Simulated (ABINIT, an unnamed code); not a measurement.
Planning a run of ABINIT 10.8.3.22 (patched build) on Ca2Si (Fm-3m). The input:

```
acell 3*1.0 Angstrom
rprim 
  -0.000000000000 3.585232820000 3.585232820000
  3.585232820000 -0.000000000000 3.585232820000
  3.585232820000 3.585232820000 -0.000000000000
ntypat 2
znucl 20 14
natom 3
typat 1 1 2
xred 
  0.750000000000 0.750000000000 0.750000000000
  0.250000000000 0.250000000000 0.250000000000
  0.000000000000 0.000000000000 0.000000000000
pp_dirpath "pseudos"
pseudos "Ca.upf, Si.upf"
ecut 30
ngkpt 4 4 4
nshiftk 1
shiftk 0 0 0
kptopt 1
chksymbreak 0
istwfk *1
occopt 1
irdwfk 1
optdriver 3
nband 73
ecuteps 4.2
inclvkb 2
awtr 1
symchi 1
indata_prefix "in"
outdata_prefix "out"
tmpdata_prefix "tmp"
```

```sh
abinit run.abi > log
```

Question: How long will it take on 1 MPI rank of Arm Neoverse V1, shared host, and how much memory?

It took 1.8 min; on shared hardware allow 54 s to 3.6 min. Peak host memory was 0.43 GiB.

[Paths, hosts, dates, memory and timing lines, banners, echoed tables and standing remarks are left out of the program output.]

[Logs are printed without paths, hosts, clocks, repeated set-up lines and the standing remarks that a program may print on its own settings, such as how far it seeks lower states.]

[Runs of the session that timed out or met a known fault of the program may be left out.]

[Hosts, paths, dates, database ids (printed as entryN), source tags and the programs' standing remarks are cut or masked in the printed files.]

[G0W0 gaps are taken among the corrected bands and points alone; a level outside them can change the order at an edge.]

[Where the unnamed code stands beside ABINIT at settings called matched, ABINIT's density can come from a denser mesh and the files from another edition; pairs whose starting gaps differed by over 0.03 eV were left out, so agreement reads better than it is.]
